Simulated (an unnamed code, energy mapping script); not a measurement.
# CrI2: energy mapping under PBE+U (3.5 eV), part 2 of 2

Aim: the exchange couplings of CrI2 from the energies of a few collinear orders, and the ordering temperature that they give.

PBE with U = 3.5 eV on Cr d, ortho-atomic projectors; plane waves, U on orthogonalised atomic orbitals unless named otherwise, collinear spin, no spin–orbit coupling.

So far. Step 10 (Run 6 (uncompensated ++−; cell C, 9 atoms)): The run ends ferrimagnetic, 2.55 meV a magnetic atom above the parallel order of its cell. Step 11 (Run 7 (parallel; cell D, 9 atoms)): The run ends ferromagnetic. For each magnetic atom its energy differs from the parallel run of the first cell by 0.11 meV, an error that one common reference would have brought in.

### Step 12. Order 8: uncompensated ++−, cell D of 9 atoms

This order reverses 0 of the 2 neighbours at 3.95 Å, 2.67 of the 4 neighbours at 4.40 Å and 2.67 of the 4 neighbours at 7.11 Å, counted for an average magnetic atom.

Input file input.yaml:

```yaml
crystal:
  lattice:
    - [0.0, 3.946966, 0.0]
    - [0.462957, 1.973483, 7.313896]
    - [11.806356, 1.973483, 0.0]
  atoms:
    - { symbol: Cr, position: [0.0, 0.0, 0.0], spin: 3.0 }
    - { symbol: Cr, position: [0.333333333, 0.0, 0.333333333], spin: 3.0 }
    - { symbol: Cr, position: [0.666666667, 0.0, 0.666666667], spin: -3.0 }
    - { symbol: I, position: [0.648966333, 0.776738, 0.925329333] }
    - { symbol: I, position: [0.982299667, 0.776738, 0.258662667] }
    - { symbol: I, position: [0.315633, 0.776738, 0.591996] }
    - { symbol: I, position: [0.684367, 0.223262, 0.408004] }
    - { symbol: I, position: [0.017700333, 0.223262, 0.741337333] }
    - { symbol: I, position: [0.351033667, 0.223262, 0.074670667] }
magnetization:
  spin_polarized: true
kpoints:
  mp_grid: { grid: [7, 7, 7] }
hamiltonian:
  xc: pbe
  hubbard:
    sites:
      - { species: Cr, l: d, u_eff: 3.5 }
      - { site: 0, l: d, u_eff: 3.5, starting_ns: [{ spin: up, occupation_matrix: cr1_major }, { spin: down, occupation_matrix: cr1_minor }] }
      - { site: 1, l: d, u_eff: 3.5, starting_ns: [{ spin: up, occupation_matrix: cr1_major }, { spin: down, occupation_matrix: cr1_minor }] }
      - { site: 2, l: d, u_eff: 3.5, starting_ns: [{ spin: up, occupation_matrix: cr1_minor }, { spin: down, occupation_matrix: cr1_major }] }
    projectors: ortho-atomic
    occupation_matrices:
      cr1_major:
        matrix:
          - [0.995, 0.001, 0.0, 0.0, 0.0]
          - [0.001, 0.99, 0.0, -0.004, 0.0]
          - [0.0, 0.0, 0.589, 0.0, 0.242]
          - [0.0, -0.004, 0.0, 0.992, 0.0]
          - [0.0, 0.0, 0.242, 0.0, 0.851]
      cr1_minor:
        matrix:
          - [0.03, -0.006, 0.0, 0.002, 0.0]
          - [-0.006, 0.043, 0.0, 0.012, 0.0]
          - [0.0, 0.0, 0.134, 0.0, -0.065]
          - [0.002, 0.012, 0.0, 0.043, 0.0]
          - [0.0, 0.0, -0.065, 0.0, 0.066]
scf:
  occupations: { method: fermi_dirac, width: 0.05 }
output:
  eigenvalues: true
```

Started as:

```sh
> dft run input.yaml --threads 4 --pin off --max-ram 8192MiB --backend cpu --events-out ev --progress --plain --runs-dir out
```

It took 2.6 min on 4 threads of Arm Neoverse V1, shared host; peak memory 4.5 GiB; 10 min of CPU time.

The run ends ferrimagnetic, 1.64 meV a magnetic atom below the parallel order of its cell.

### Step 13. Order 9: parallel, cell E of 9 atoms

This run holds the same structure in another cell (a 3.947 → 7.109 Å, b 7.590 → 7.109 Å, c 11.970 → 7.590 Å, α 84.1 → 79.5°, β 80.5 → 75.5°, γ 74.9 → 67.2°).

Input file input.yaml:

```yaml
crystal:
  lattice:
    - [-3.935452, 5.920449, 0.0]
    - [3.935452, 5.920449, 0.0]
    - [-0.462957, 1.973483, -7.313896]
  atoms:
    - { symbol: Cr, position: [0.666666667, 0.666666667, 0.0], spin: 3.0 }
    - { symbol: Cr, position: [0.333333333, 0.333333333, 0.0], spin: 3.0 }
    - { symbol: Cr, position: [0.0, 0.0, 0.0], spin: 3.0 }
    - { symbol: I, position: [0.908129, 0.684117, 0.223262] }
    - { symbol: I, position: [0.574795667, 0.350783667, 0.223262] }
    - { symbol: I, position: [0.241462333, 0.017450333, 0.223262] }
    - { symbol: I, position: [0.091871, 0.315883, 0.776738] }
    - { symbol: I, position: [0.758537667, 0.982549667, 0.776738] }
    - { symbol: I, position: [0.425204333, 0.649216333, 0.776738] }
magnetization:
  spin_polarized: true
kpoints:
  mp_grid: { grid: [4, 4, 4] }
hamiltonian:
  xc: pbe
  hubbard:
    sites:
      - { species: Cr, l: d, u_eff: 3.5 }
      - { site: 0, l: d, u_eff: 3.5, starting_ns: [{ spin: up, occupation_matrix: cr1_major }, { spin: down, occupation_matrix: cr1_minor }] }
      - { site: 1, l: d, u_eff: 3.5, starting_ns: [{ spin: up, occupation_matrix: cr1_major }, { spin: down, occupation_matrix: cr1_minor }] }
      - { site: 2, l: d, u_eff: 3.5, starting_ns: [{ spin: up, occupation_matrix: cr1_major }, { spin: down, occupation_matrix: cr1_minor }] }
    projectors: ortho-atomic
    occupation_matrices:
      cr1_major:
        matrix:
          - [0.995, 0.001, 0.0, 0.0, 0.0]
          - [0.001, 0.99, 0.0, -0.004, 0.0]
          - [0.0, 0.0, 0.589, 0.0, 0.242]
          - [0.0, -0.004, 0.0, 0.992, 0.0]
          - [0.0, 0.0, 0.242, 0.0, 0.851]
      cr1_minor:
        matrix:
          - [0.03, -0.006, 0.0, 0.002, 0.0]
          - [-0.006, 0.043, 0.0, 0.012, 0.0]
          - [0.0, 0.0, 0.134, 0.0, -0.065]
          - [0.002, 0.012, 0.0, 0.043, 0.0]
          - [0.0, 0.0, -0.065, 0.0, 0.066]
scf:
  occupations: { method: fermi_dirac, width: 0.05 }
output:
  eigenvalues: true
```

Elapsed: 47 s, on 4 threads; peak memory 2.2 GiB; 3 min of CPU time.

The run ends ferromagnetic. For each magnetic atom its energy differs from the parallel run of the first cell by 0.02 meV, an error that one common reference would have brought in.

### Step 14. Run 10 (uncompensated ++−; cell E, 9 atoms)

This order reverses 1.33 of the 2 neighbours at 3.95 Å, 2.67 of the 4 neighbours at 4.40 Å and 0 of the 4 neighbours at 7.11 Å, counted for an average magnetic atom.

Edit input.yaml of step 13 so:

```diff
@@ -8,3 +8,3 @@
     - { symbol: Cr, position: [0.333333333, 0.333333333, 0.0], spin: 3.0 }
-    - { symbol: Cr, position: [0.0, 0.0, 0.0], spin: 3.0 }
+    - { symbol: Cr, position: [0.0, 0.0, 0.0], spin: -3.0 }
     - { symbol: I, position: [0.908129, 0.684117, 0.223262] }
@@ -26,3 +26,3 @@
       - { site: 1, l: d, u_eff: 3.5, starting_ns: [{ spin: up, occupation_matrix: cr1_major }, { spin: down, occupation_matrix: cr1_minor }] }
-      - { site: 2, l: d, u_eff: 3.5, starting_ns: [{ spin: up, occupation_matrix: cr1_major }, { spin: down, occupation_matrix: cr1_minor }] }
+      - { site: 2, l: d, u_eff: 3.5, starting_ns: [{ spin: up, occupation_matrix: cr1_minor }, { spin: down, occupation_matrix: cr1_major }] }
     projectors: ortho-atomic
```

The job ended after 61 s (4 threads; peak memory 2.3 GiB; 4 min of CPU time).

The run ends ferrimagnetic, 1.43 meV a magnetic atom above the parallel order of its cell.

### Step 15. Mapping onto a Heisenberg model

Each energy difference is a sum of couplings weighted by the pairs that the order reverses. A few near shells are fitted to the differences by least squares. Energies are those extrapolated to zero occupation width, not the free energies F.

Energies from the parallel order of the same cell:

```tsv
order	atoms	energy (meV a magnetic atom)	moments (μB)	moments kept as typed	opposed neighbours at 3.95, 4.40, 7.11 Å
parallel in cell A	6	0.00	3.77	yes	0, 0, 0
compensated +− in cell A	6	6.61	3.75	yes	2, 2, 2
parallel in cell B	6	0.00	3.77	yes	0, 0, 0
compensated +− in cell B	6	-3.39	3.76	yes	0, 4, 4
parallel in cell C	9	0.00	3.77	yes	0, 0, 0
uncompensated ++− in cell C	9	2.55	3.76 to 3.76	yes	1.33, 1.33, 2.67
parallel in cell D	9	0.00	3.77	yes	0, 0, 0
uncompensated ++− in cell D	9	-1.64	3.76	yes	0, 2.67, 2.67
parallel in cell E	9	0.00	3.77	yes	0, 0, 0
uncompensated ++− in cell E	9	1.43	3.75 to 3.76	yes	1.33, 2.67, 0
```

Fitted to E = −Σ J e·e over ordered pairs of unit vectors (J > 0 favours parallel moments):

```tsv
pair	distance (Å)	neighbours	J (meV)
Cr–Cr	3.95	2	-0.0826
Cr–Cr	4.40	4	-1.81
Cr–Cr	7.11	4	-0.697
Cr–Cr	8.10	2	4.25
```

These orders cannot tell some unfitted shells from fitted ones: the value at 3.95 Å holds J(3.95) + J(7.59) + J(9.01), the value at 4.40 Å holds J(4.40) + J(8.53) + 2 J(9.01), the value at 7.11 Å holds J(7.11) + J(9.01) and the value at 8.10 Å holds J(8.10) − J(8.53) − 4 J(9.01); other unfitted shells add to the values wholly or in part. No temperature is drawn.

The script's first fit left out a shell that the energies need; these couplings were computed anew from the same energies.

Limits of this fit: the pairs at 7.59 and 7.89 Å are left out of the fit, though near enough to matter.

### Step 16. Results

| Item | Value |
| --- | --- |
| lowest order tried | compensated +− in cell B |
| largest fitted value (a combination of shells), Cr–Cr at 8.10 Å | 4.25 meV |

What this shows: Of the orders tried, CrI2 prefers the order “compensated +− in cell B” under PBE+U (3.5 eV), with 0 of 2 neighbours at 3.95 Å, 4 of 4 neighbours at 4.40 Å and 4 of 4 neighbours at 7.11 Å opposed. The largest fitted value is 4.2 meV, at 8.10 Å. It is a combination of shells that these orders cannot split, so neither its size nor its sign can be laid on that pair alone. The orders also reverse pairs at 7.59, 7.89 and 8.53 Å, which are not fitted, so the fitted values hold their part too. With 5 differences for 4 couplings the fit misses by 0.43 meV at most, which is not small: farther shells, terms beyond the Heisenberg form or the mesh can cause that. In the fitted orders moments change by up to 0.52 % against the parallel run of the same cell, so their size stays put. The pairs at 7.59, 7.89 and 8.53 Å are nearer than the strongest fitted shell or at most 15 % farther, and these orders do not fix their coupling, so no ordering temperature is given. With a near shell that the orders cannot separate, no temperature is given.

[Logs and program files are shortened in this print: banners, set-up blocks, solver, clock and traceback lines can be left out without a mark of their own.]

[Logs are printed without paths, hosts, clocks, repeated set-up lines and the standing remarks that a program may print on its own settings, such as how far it seeks lower states.]

[Hosts, paths, dates, database ids (printed as entryN), source tags and the programs' standing remarks are cut or masked in the printed files.]

[Where a cell is said to come from a database of computed structures, the database is the Materials Project.]
